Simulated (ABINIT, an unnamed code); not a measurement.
Two runs on KBr (Pm-3m).

```xyz
2
Lattice="4.0435 0.0000 0.0000 0.0000 4.0435 0.0000 0.0000 0.0000 4.0435" Properties=species:S:1:pos:R:3 pbc="T T T"
K     0.0000    0.0000    0.0000
Br    2.0217    2.0217    2.0217
```

The cell and positions are those that the Materials Project relaxed with its own functionals (PBE, PBE+U or r2SCAN), kept fixed. This is not the form that KBr usually takes at ambient conditions.

The first (ABINIT, G0W0 on LDA, norm-conserving files, 2×2×2 mesh, 51 bands, screening to 114.3 eV, Godby-Needs plasmon pole) moved the gap on the mesh from 3.47 eV to 5.78 eV.

What gap does the second give (ABINIT, one-shot COHSEX on LDA, norm-conserving files, 2×2×2 mesh, 51 bands, screening to 114.3 eV, static)?

7.13 eV, that is +1.34 eV from the first. The static limit lacks the factor Z and usually overshoots.

In the one-shot COHSEX run levels were corrected at 2 k points alone, so a gap called «on the mesh» is the least over those, and an edge elsewhere would be missed.

The 2×2×2 mesh is coarse for this cell, which bears on the long-range parts of exchange and screening.

Measured cost of this study's runs, whether or not they are used above (ABINIT, LDA, KBr, 2 atoms, cutoff 32 Ha), all on 1 thread of Arm Neoverse V1, shared host:

| run | k-mesh | bands | screening cutoff | frequencies | wall time |
| --- | --- | --- | --- | --- | --- |
| SCF | 6×6×6 | – | – | – | 24 s |
| states at fixed density | 2×2×2 | 125 | – | – | 61 s |
| screening | 2×2×2 | 51 | 4.2 Ha | plasmon pole | 5.7 s |
| G0W0 self-energy | 2×2×2 | 51 | 4.2 Ha | plasmon pole | 7 s |
| one-shot COHSEX self-energy | 2×2×2 | 51 | 4.2 Ha | – | 2.6 s |

Each time is that of one step. Some steps read the files of earlier runs, which need not all be listed here.

[Paths, hosts, dates, memory and timing lines, banners, echoed tables and standing remarks are left out of the program output.]

[Logs are printed without paths, hosts, clocks, repeated set-up lines and the standing remarks that a program may print on its own settings, such as how far it seeks lower states.]

[Runs of the session that timed out or met a known fault of the program may be left out.]

[Hosts, paths, dates, database ids (printed as entryN), source tags and the programs' standing remarks are cut or masked in the printed files.]

[G0W0 gaps are taken among the corrected bands and points alone; a level outside them can change the order at an edge.]

[Where the unnamed code stands beside ABINIT at settings called matched, ABINIT's density can come from a denser mesh and the files from another edition; pairs whose starting gaps differed by over 0.03 eV were left out, so agreement reads better than it is.]
